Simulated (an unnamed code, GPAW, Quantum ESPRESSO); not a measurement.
# Bands by layer and vacuum level of bilayer T-TaS2

Aim: the bands that angle-resolved photoemission would see on bilayer T-TaS2, and the vacuum level. The plain 1×1 cell leaves out the charge-density wave that the real sheet forms.

Calculated with the unnamed code, Quantum ESPRESSO 7.5 and GPAW 26.7.0; DFT, PBEsol, plane-wave PAW, default files, scalar-relativistic, in the first sound run; inputs show where later runs differ.

## (1) The structure

The structure is trigonal, space group R-3m (No. 166). Conventional cell: a = 3.382 Å, b = 3.382 Å, c = 37.907 Å, α = 90.00°, β = 90.00°, γ = 120.00°. Nearest to Ta lie 6 S at 2.47 Å. Nearest to S lie 3 Ta at 2.47 Å. Nearest to S lie 3 Ta at 2.47 Å. Farther neighbours and most contacts between anions are not listed.

## (2) The crystal that the slab is cut from

The crystal itself, as given and without relaxation, is the reference for what the surface changes.

The input, input.yaml:

```yaml
crystal:
  lattice:
    - [1.6909062344, 0.9762451696, 12.635829698]
    - [-1.6909062344, 0.9762451696, 12.635829698]
    - [0.0, -1.9524903392, 12.635829698]
  atoms:
    - { symbol: Ta, position: [0.91709681, 0.91709681, 0.91709681] }
    - { symbol: Ta, position: [0.08290319, 0.08290319, 0.08290319] }
    - { symbol: S, position: [0.62371844, 0.62371844, 0.62371844] }
    - { symbol: S, position: [0.37628156, 0.37628156, 0.37628156] }
    - { symbol: S, position: [0.78955356, 0.78955356, 0.78955356] }
    - { symbol: S, position: [0.21044644, 0.21044644, 0.21044644] }
kpoints:
  mp_grid: { grid: [8, 8, 8] }
scf:
  occupations: { method: fermi_dirac, width: 0.05 }
  n_extra_bands: 4
hamiltonian:
  xc: pbesol
  pseudopotentials: { kind: paw }
output:
  forces: true
  stress: true
```

Command:

```
$ dft run input.yaml --threads 8 --pin off --max-ram 14336MiB --backend cpu --events-out ev --progress --plain --runs-dir out
```

Numbers of over 12 decimals in the logs are rounded to 6 here.

The program printed:

```text
basis.fft_grid_basis auto: the FFT boxes are laid along the combinations [[1, 0, -1], [0, 1, -1], [0, 0, 1]] of the cell's own vectors, 3.382, 3.382 and 12.786 Å long. The dense box has 24×24×90 points. Along the cell's own vectors, as sized, it would have 90×90×90, 14.06 times as many. Of the 12 symmetry operations that the crystal satisfies within crystal.symmetry.tolerance (time reversal apart; of a slab, those th [...]
scf.n_extra_bands = 4 over 25 filled bands (N_el = 50.0): the run solves 29 bands
Engine: dft, aarch64-unknown-linux-gnu
Pseudopotentials: kind: paw
Pseudopotential: Ta, paw, valence charge 13, recommended cutoff 420 eV (normal), Ta.paw
Pseudopotential: S, paw, valence charge 6, recommended cutoff 420 eV (normal), S.paw
Functional definition: PBEsol
  exchange = pbesol_x
  correlation = pbesol_c
Crystal: 6 atoms, lattice volume = 125.151 Å³
Basis set: ecut = 420 eV, 2449 PW (Γ), FFT grids on a1−a3, a2−a3, a3, exchange–correlation on 48×48×180 points (8 copies of the dense FFT grid, shifted against one another)
Bands: 29, of which v1, the nominal top of the filled ones, is band 25 counted from 1 (24 counted from 0)
Symmetry: 12 space group operations
Space group: R-3m (ITA 166), of the structure as read, at distance tolerance 5.0e-5 Å
k-points: 65 of 512
Non-local potential: Ta, projectors of the file, l = 0: 3, l = 1: 2, l = 2: 2, l = 3: 1
Non-local potential: S, projectors of the file, l = 0: 2, l = 1: 2, l = 2: 2
PAW form: soft (Blöchl's): semilocal exchange-correlation on the pseudo side does not see the compensation charge
PAW frozen core: Ta, regenerated for the run's functional, and the local potential with it (the file was generated under x = pbe(κ = 0.804, μ = 0.219515), c = pbe(β = 0.066725))
PAW frozen core: S, regenerated for the run's functional, and the local potential with it (the file was generated under x = pbe(κ = 0.804, μ = 0.219515), c = pbe(β = 0.066725))
PAW one-centre angular grid: Ta, 590 points (default); XC on 64 Gauss nodes
PAW one-centre angular grid: S, 110 points (default); XC on 64 Gauss nodes
Initial density: superposition of atomic densities (neutral atoms: chi_scale 0, normalization atom), corrected by the library's trained network
Initial wavefunctions: pseudopotential atomic-orbital guess
Functional: x = pbesol(κ = 0.804, μ = 0.123457), c = pbesol(β = 0.046)
SCF iter   1: F=—  HF=-23159.064374 eV  |F-HF|=—  |Δ(HF+E_count)|=         —  Δρ=5.91e-3  dr2=9.48e-2  ethr=1.77e-3  ⟨swp⟩=6.2  Hψ=8577  notcnv=0
preconditioner: auto → LDOS  [metal: Δε(μ)=0.002 eV  Ē_g=7.221 eV  σ=0.050 eV  W_gap=0.01  n_scr=32 (ndim 8)  ℏωp=19.4 eV  f_vac=0.034  D(μ)=5.14/eV (n_scr^D=52)  β→1.0]
SCF iter   2: F=—  HF=-23159.048248 eV  |F-HF|=—  |Δ(HF+E_count)|=   1.61e-2  Δρ=2.13e-3  dr2=4.52e-3  ethr=1.90e-4  ⟨swp⟩=2.1  Hψ=3436  notcnv=0
SCF iter   3: F=—  HF=-23159.047775 eV  |F-HF|=—  |Δ(HF+E_count)|=   4.73e-4  Δρ=8.80e-4  dr2=1.39e-3  ethr=9.05e-6  ⟨swp⟩=2.0  Hψ=2998  notcnv=0
SCF iter   4: F=—  HF=-23159.047416 eV  |F-HF|=—  |Δ(HF+E_count)|=   3.59e-4  Δρ=2.41e-4  dr2=1.43e-4  ethr=2.78e-6  ⟨swp⟩=2.0  Hψ=2995  notcnv=0
SCF iter   5: F=—  HF=-23159.047389 eV  |F-HF|=—  |Δ(HF+E_count)|=   2.74e-5  Δρ=6.02e-5  dr2=3.56e-6  ethr=2.85e-7  ⟨swp⟩=2.0  Hψ=2755  notcnv=0
SCF iter   6: F=—  HF=-23159.047323 eV  |F-HF|=—  |Δ(HF+E_count)|=   6.59e-5  Δρ=8.35e-6  dr2=6.61e-8  ethr=2.00e-10  ⟨swp⟩=5.6  Hψ=10196  notcnv=0
SCF iter   7: F=-23159.047323 eV  HF=-23159.047323 eV  |F-HF|=3.95e-9  |Δ(HF+E_count)|=   1.89e-8  Δρ=2.36e-6  dr2=7.70e-9  ethr=1.32e-10  ⟨swp⟩=2.7  Hψ=7020  notcnv=0
SCF 1 converged in 7 iterations: F = -23159.047323 eV  dr2 = 7.70e-9
  greatest PAW one-centre occupation: 1.000 electrons in one spin orbital (limit 2), on the Ta atom at site 1 (counted from 0), in its partial waves of l = 0
SCF converged after 7 iterations
Free energy (F): -23159.047323 eV
Harris-Foulkes:  -23159.047323 eV  (|F-HF|=3.95e-9)
Internal energy: -23159.009752 eV  (E = F + TS)
E sigma→0 (E₀):  -23159.028538 eV
Entropy (-TS):   -0.037571 eV (-6.262 meV/atom)
Fermi energy:    9.143620 eV
--- Per-component energies (eV) ---
  E_band       = -441.808613
  E_kinetic    = 1157.090886
  E_local      = -3240.844773  (includes V_loc(G=0)·N_el)
  E_nonlocal   = 147.877504
  E_hartree    = 1250.352503
  E_xc         = -818.109428
  E_vxc        = -756.571277  (∫ρ·V_xc dr)
  E_paw        = -18881.417160  (= ΣΔE_a)
  E_vpaw       = -250.066276  (= ΣTr[D̂ρ^β])
  E_aug_tail   = 0.000280  (compensation charges beyond the density's cutoff)
  E_ewald      = -2774.634655
  E_core_change = 0.675090  (= ΣΔE_core)
  E_smearing   = -0.037571  (= −TS)
  E_closure    = -0.000000  (closes the sum)
  Σ components = -23159.047323   (vs F -23159.047323, Δ=0.00e0)
--- Forces (eV/Å), atoms counted from 1 ---
  atom   1  Ta    -0.00000000     0.00000000    -0.00775165
  atom   2  Ta     0.00000000    -0.00000000     0.00775165
  atom   3  S     -0.00000000    -0.00000000    -0.00434550
  atom   4  S      0.00000000     0.00000000     0.00434550
  atom   5  S     -0.00000000    -0.00000000    -0.03267183
  atom   6  S      0.00000000     0.00000000     0.03267183
  max |Σ_I F_I| component: 6.94e-18 eV/Å
--- Stress (GPa, compression-positive) ---
       -3.444961       0.000000       0.000000
        0.000000      -3.444961       0.000000
        0.000000       0.000000      -0.967585
  P = ⅓ Tr σ = -2.6192 GPa (-26.192 kbar)
--- Band table (eV; the first three rows and the last of 65) ---
  k-point 0: bands = [... 21 lower, 8.3740, 8.4406, 8.4406, 9.2364, 9.2364, 9.2369, 9.2369, 9.3394]
  k-point 1: bands = [... 21 lower, 7.6756, 7.6906, 7.7472, 9.1379, 9.2697, 9.9289, 9.9869, 10.0061]
  k-point 2: bands = [... 21 lower, 7.1150, 7.1874, 7.3646, 8.6716, 8.7002, 10.7044, 10.7590, 10.7643]
  k-point 64: bands = [... 21 lower, 8.4065, 8.4079, 8.4079, 9.2302, 9.2302, 9.2427, 9.2427, 9.7805]
```

The job ended after 7.2 s (8 threads of Arm Neoverse N1, shared host; peak memory 0.69 GiB; 29 s of CPU time).

In the SCF lines HF is the Harris–Foulkes energy and dr2 the Hartree energy of the density residual, in eV; the loop may stop once dr2 is under the threshold and the program's other checks hold. Hψ counts applications of the Hamiltonian.

This step gave:

```
free energy             : -23159.0473 eV
energy at zero smearing : -23159.0285 eV
smearing term TS        : 0.03757 eV
Fermi energy            : 9.144 eV
symmetry operations     : 12
pressure                : -2.619 GPa
```

At -2.6 GPa the cell is away from the equilibrium volume of this level: left free, it would shrink.

## (3) Relaxation

System of this step: TaS2. The cell holds 6 atoms: 4 S and 2 Ta. Cell: a = 3.382 Å, b = 3.382 Å, c = 24.380 Å, α = 90.0°, β = 90.0°, γ = 120.0°. It derives from TaS2. How the cell was made: sheets cut from a layered crystal; 2 sheets. Regions: L1, 1 atom (1 S); L2, 1 atom (1 Ta); L3, 1 atom (1 S); rest, 3 atoms (2 S and 1 Ta). Vacuum lies along c.

The cut or typed positions aren't at rest, and spectra shift with geometry, so the relaxation comes first. A dispersion term is on, which sets the spacing of the sheets.

The input, input.yaml:

```yaml
crystal:
  lattice:
    - [3.381812469, 0.0, 0.0]
    - [-1.690906234, 2.928735509, 0.0]
    - [0.0, 0.0, 24.3797108301]
  atoms:
    - { symbol: S, position: [0.333333333, 0.666666667, 0.692367147] }
    - { symbol: Ta, position: [0.666666667, 0.333333333, 0.630242032] }
    - { symbol: S, position: [0.0, 0.0, 0.56807223] }
    - { symbol: S, position: [0.666666667, 0.333333333, 0.43192777] }
    - { symbol: Ta, position: [0.0, 0.0, 0.369757968] }
    - { symbol: S, position: [0.333333333, 0.666666667, 0.307632853] }
kpoints:
  mp_grid: { grid: [12, 12, 1] }
scf:
  occupations: { method: fermi_dirac, width: 0.05 }
  n_extra_bands: 8
hamiltonian:
  xc: pbesol
  pseudopotentials: { kind: paw }
  dispersion: d3bj
output:
  forces: true
  write_potential: true
  volumetric_format: []
relax:
  f_tol: 0.03
  max_steps: 45
  cell: { fix: [c, alpha, beta] }
```

The program printed:

```text
[...]
Crystal: 6 atoms, lattice volume = 241.467 Å³
Basis set: ecut = 420 eV, 4761 PW (Γ), exchange–correlation on 48×48×360 points (8 copies of the dense FFT grid, shifted against one another)
Bands: 33, of which v1, the nominal top of the filled ones, is band 25 counted from 1 (24 counted from 0)
Symmetry: 12 space group operations
[...]
k-points: 19 of 144
[...]
SCF iter   1: F=—  HF=-23160.743343 eV  |F-HF|=—  |Δ(HF+E_count)|=         —  Δρ=4.94e-3  dr2=1.38e-1  ethr=1.77e-3  ⟨swp⟩=8.3  Hψ=3267  notcnv=0  defer=10
[...]
SCF iter   6: F=-23160.720863 eV  HF=-23160.720862 eV  |F-HF|=1.58e-7  |Δ(HF+E_count)|=   4.45e-7  Δρ=6.13e-6  dr2=8.73e-8  ethr=2.00e-10  ⟨swp⟩=11.9  Hψ=5200  notcnv=0
SCF 1 converged in 6 iterations: F = -23160.720863 eV  dr2 = 8.73e-8
[...]
relax step   1: F+E_penalty+E_count = -23160.72086254 eV  Δ(F+E_penalty+E_count) = +0.000e0 eV  max|allowed force component| = 1.390e-1 eV/Å  Δτ_max = 0.0000 Å  P = -2.355 GPa  Ω = 241.467 Å³  fix = [c, alpha, beta]  reactions: c -1.244 GPa  (6 SCF iters, dr2 threshold 1.00e-7 eV, accepted)
Crystal: 6 atoms, lattice volume = 221.310 Å³
Basis set: ecut = 420 eV, 4401 PW (Γ), exchange–correlation on 48×48×360 points (8 copies of the dense FFT grid, shifted against one another)
[...]
iter 1 solved again at ethr=5.55e-4 eV; its pass at ethr=3.10e-3 eV (dr2=2.77e-1 eV) is discarded
[...]
SCF iter   6: F=-23160.856307 eV  HF=-23160.856306 eV  |F-HF|=2.89e-7  |Δ(HF+E_count)|=   1.13e-6  Δρ=1.28e-5  dr2=4.76e-7  ethr=1.20e-9  ⟨swp⟩=11.2  Hψ=5894  notcnv=0
SCF 2 converged in 6 iterations: F = -23160.856307 eV  dr2 = 4.76e-7
relax step   2: F+E_penalty+E_count = -23160.85630675 eV  Δ(F+E_penalty+E_count) = -1.354e-1 eV  max|allowed force component| = 2.191e-1 eV/Å  Δτ_max = 0.1921 Å  P = +0.271 GPa  Ω = 221.310 Å³  energy of the carried Pulay correction = +1.493e-3 eV  fix = [c, alpha, beta]  reactions: c -1.593 GPa  (6 SCF iters, dr2 threshold 6.00e-7 eV, accepted)
Crystal: 6 atoms, lattice volume = 227.937 Å³
Basis set: ecut = 420 eV, 4509 PW (Γ), exchange–correlation on 48×48×360 points (8 copies of the dense FFT grid, shifted against one another)
[...]
SCF iter   6: F=-23160.921632 eV  HF=-23160.921631 eV  |F-HF|=3.09e-7  |Δ(HF+E_count)|=   2.89e-6  Δρ=1.01e-5  dr2=1.73e-7  ethr=1.20e-9  ⟨swp⟩=12.7  Hψ=5483  notcnv=0
SCF 3 converged in 6 iterations: F = -23160.921632 eV  dr2 = 1.73e-7
relax step   3: F+E_penalty+E_count = -23160.92163172 eV  Δ(F+E_penalty+E_count) = -6.532e-2 eV  max|allowed force component| = 1.498e-1 eV/Å  Δτ_max = 0.1939 Å  P = -0.181 GPa  Ω = 227.937 Å³  energy of the carried Pulay correction = +9.882e-4 eV  fix = [c, alpha, beta]  reactions: c -0.355 GPa  (6 SCF iters, dr2 threshold 6.00e-7 eV, accepted)
[...]
relax step   4: F+E_penalty+E_count = -23160.92238782 eV  Δ(F+E_penalty+E_count) = -7.561e-4 eV  max|allowed force component| = 2.421e-2 eV/Å  Δτ_max = 0.0434 Å  P = -0.163 GPa  Ω = 229.057 Å³  energy of the carried Pulay correction = +9.042e-4 eV  fix = [c, alpha, beta]  reactions: c -0.150 GPa  (5 SCF iters, dr2 threshold 6.00e-7 eV, accepted)
[...]
relax step   5: F+E_penalty+E_count = -23160.92369550 eV  Δ(F+E_penalty+E_count) = -1.308e-3 eV  max|allowed force component| = 9.045e-3 eV/Å  Δτ_max = 0.0216 Å  P = -0.022 GPa  Ω = 228.460 Å³  energy of the carried Pulay correction = +9.489e-4 eV  fix = [c, alpha, beta]  reactions: c -0.029 GPa  (6 SCF iters, dr2 threshold 7.13e-8 eV, accepted)
[...]
SCF iter   1: F=—  HF=-23160.923058 eV  |F-HF|=—  |Δ(HF+E_count)|=         —  Δρ=3.50e-5  dr2=2.95e-7  ethr=5.06e-7  ⟨swp⟩=4.0  Hψ=5277  notcnv=0
eigensolver tolerance schedule: the retry pair's looser diagonalisation over-reported the residual by 855.92 of it (diagonalisation noise at 0.16 of the residual, at the tolerance the schedule requests for it); recorded, not acted on — ethr = c·dr2/N_el stays at c = 1.0e-1
[...]
SCF iter   2: F=—  HF=-23160.922951 eV  |F-HF|=—  |Δ(HF+E_count)|=   1.07e-4  Δρ=2.60e-6  dr2=1.29e-8  ethr=5.90e-10  ⟨swp⟩=3.3  Hψ=1481  notcnv=0
[...]
SCF iter   5: F=-23160.922951 eV  HF=-23160.922951 eV  |F-HF|=3.64e-11  |Δ(HF+E_count)|=  1.16e-10  Δρ=4.09e-8  dr2=4.44e-12  ethr=1.00e-12  ⟨swp⟩=10.6  Hψ=4009  notcnv=0
SCF 6 converged in 5 iterations: F = -23160.922951 eV  dr2 = 4.44e-12
relax step   6: F+E_penalty+E_count = -23160.92295079 eV  Δ(F+E_penalty+E_count) = +7.447e-4 eV  max|allowed force component| = 9.027e-3 eV/Å  Δτ_max = 0.0000 Å  P = -0.026 GPa  Ω = 228.460 Å³  fix = [c, alpha, beta]  reactions: c -0.030 GPa  stress off target by 2.36e-2 GPa on what of the cell is left free  SCF on the basis re-selected at this cell (its energy is not comparable with the rows above)  (5 SCF iters)
basis re-selected at this cell: Δ(F+E_penalty+E_count) = +7.447e-4 eV, ΔP = -0.003 GPa vs the last step (what re-selecting the basis moved, of the pressure what is left beyond the Pulay correction that the steps carried, after the strain that the cell walked since its last selection, with what the two solves' SCF thresholds leave and, on support functions, any second-order correction that the steps lacked; it is no m [...]
SCF converged after 5 iterations
Free energy (F): -23160.922951 eV
[...]
Internal energy: -23160.901094 eV  (E = F + TS)
E sigma→0 (E₀):  -23160.912023 eV
Entropy (-TS):   -0.021857 eV (-3.643 meV/atom)
Fermi energy:    2.662393 eV
[...]
--- Forces (eV/Å), atoms counted from 1 ---
  atom   1  S      0.00000000     0.00000000     0.00176386
  atom   2  Ta     0.00000000     0.00000000    -0.00902739
  atom   3  S      0.00000000     0.00000000     0.00476219
  atom   4  S     -0.00000000    -0.00000000    -0.00476219
  atom   5  Ta    -0.00000000     0.00000000     0.00902739
  atom   6  S     -0.00000000     0.00000000    -0.00176386
  max |Σ_I F_I| component: 3.47e-18 eV/Å
--- Stress (GPa, compression-positive) ---
       -0.023584      -0.000000      -0.000000
       -0.000000      -0.023584      -0.000000
       -0.000000      -0.000000      -0.029783
  P = ⅓ Tr σ = -0.0257 GPa (-0.257 kbar)
--- Band table (eV; the first three rows and the last of 19) ---
  k-point 0: bands = [... 21 lower, 2.1035, 2.2244, 2.2244, 2.8079, 2.8877, 2.8877, 2.9105, 2.9105, ... 4 higher]
  k-point 1: bands = [... 21 lower, 1.3402, 1.6388, 1.7530, 2.7658, 2.9609, 3.3179, 3.3532, 3.4263, ... 4 higher]
  k-point 2: bands = [... 21 lower, 1.0175, 1.0761, 1.1950, 2.4750, 2.6735, 3.7428, 3.9660, 4.0694, ... 4 higher]
  k-point 18: bands = [... 21 lower, -0.9225, -0.4531, -0.4531, 4.0387, 4.2852, 4.2852, 4.4255, 4.4255, ... 4 higher]
--- Relaxed structure (5 steps of the walk, 5 accepted, 1 SCFs on fresh bases) ---
  F+E_penalty+E_count = -23160.92295079 eV   max|allowed force component| = 9.027e-3 eV/Å   (the final SCF, on the basis selected at the relaxed cell)
  cell:  # Å, volume = 228.4596 Å³
    - [3.289464, -2.807921362860575e-10, 0]
    - [-1.644732, 2.848759, 0]
    - [0, 0, 24.3797108301]
  atoms:
    - { symbol: S, position: [0.333333, 0.666667, 0.682438] }
    - { symbol: Ta, position: [0.666667, 0.333333, 0.618902] }
    - { symbol: S, position: [-5.729213566121736e-18, -5.729213565557028e-18, 0.555674] }
    - { symbol: S, position: [0.666667, 0.333333, 0.444326] }
    - { symbol: Ta, position: [5.240193264594444e-18, 5.240193264077935e-18, 0.381098] }
    - { symbol: S, position: [0.333333, 0.666667, 0.317562] }
```

It took 13 s on 8 threads; peak memory 0.89 GiB; 95 s of CPU time.

Relaxation path:

```
step  energy less that of the first step (eV)  largest force component (eV/Å)  pressure (GPa)  volume (Å³)
   1                                   0.0000                          0.1390           -2.35       241.47
   2                                  -0.1354                          0.2191            0.27       221.31
   3                                  -0.2008                          0.1498           -0.18       227.94
   4                                  -0.2015                          0.0242           -0.16       229.06
   5                                  -0.2028                          0.0090           -0.02       228.46
  6*                                  -0.2021                          0.0090           -0.03       228.46
```

Relaxation steps marked * repeat the geometry before them on a plane-wave basis chosen anew for their cell, so energy and pressure can jump there.

Forces are held to the 12 operations that the run works with; a distortion that breaks them can't arise in this run.

```
cell as run  before  after  change
      a (Å)   3.382  3.289  -2.7 %
      b (Å)   3.382  3.289  -2.7 %
```

The atoms that moved most (Å, along periodic axes as changes of fractional coordinates times the final cell, across vacuum about the mean position):

```
atom     dx     dy      dz  length
  S3  0.000  0.000  -0.302   0.302
  S4  0.000  0.000   0.302   0.302
 Ta2  0.000  0.000  -0.276   0.276
 Ta5  0.000  0.000   0.276   0.276
  S6  0.000  0.000   0.242   0.242
  S1  0.000  0.000  -0.242   0.242
```

The relaxed structure:

```cif
data_structure
_symmetry_space_group_name_H-M 'P 1'
_symmetry_Int_Tables_number 1
_cell_length_a 3.2895
_cell_length_b 3.2895
_cell_length_c 24.3797
_cell_angle_alpha 90.000
_cell_angle_beta 90.000
_cell_angle_gamma 120.000
_cell_volume 228.46
loop_
_atom_site_label
_atom_site_type_symbol
_atom_site_fract_x
_atom_site_fract_y
_atom_site_fract_z
_atom_site_occupancy
S1 S 0.33333 0.66667 0.68244 1
Ta2 Ta 0.66667 0.33333 0.61890 1
S3 S 0.00000 0.00000 0.55567 1
S4 S 0.66667 0.33333 0.44433 1
Ta5 Ta 0.00000 0.00000 0.38110 1
S6 S 0.33333 0.66667 0.31756 1
```

Numbers from this step:

```
free energy               : -23160.9230 eV
energy at zero smearing   : -23160.9120 eV
smearing term TS          : 0.02186 eV
Fermi energy              : 2.662 eV
pressure                  : -0.02565 GPa
work function, upper face : 5.146 eV
work function, lower face : 5.146 eV
```

The relaxation ends with a largest force component of 0.0090 eV/Å.

[end of part 1 of 9]

[Logs are printed without paths, hosts, clocks, repeated set-up lines and the standing remarks that a program may print on its own settings, such as how far it seeks lower states.]

[Hosts, paths, dates, database ids (printed as entryN), source tags and the programs' standing remarks are cut or masked in the printed files.]

[Maps of the electrostatic potential energy from the unnamed code leave out the sawtooth potential of an applied field or a dipole correction, so their vacuum need not be flat; work functions include it.]
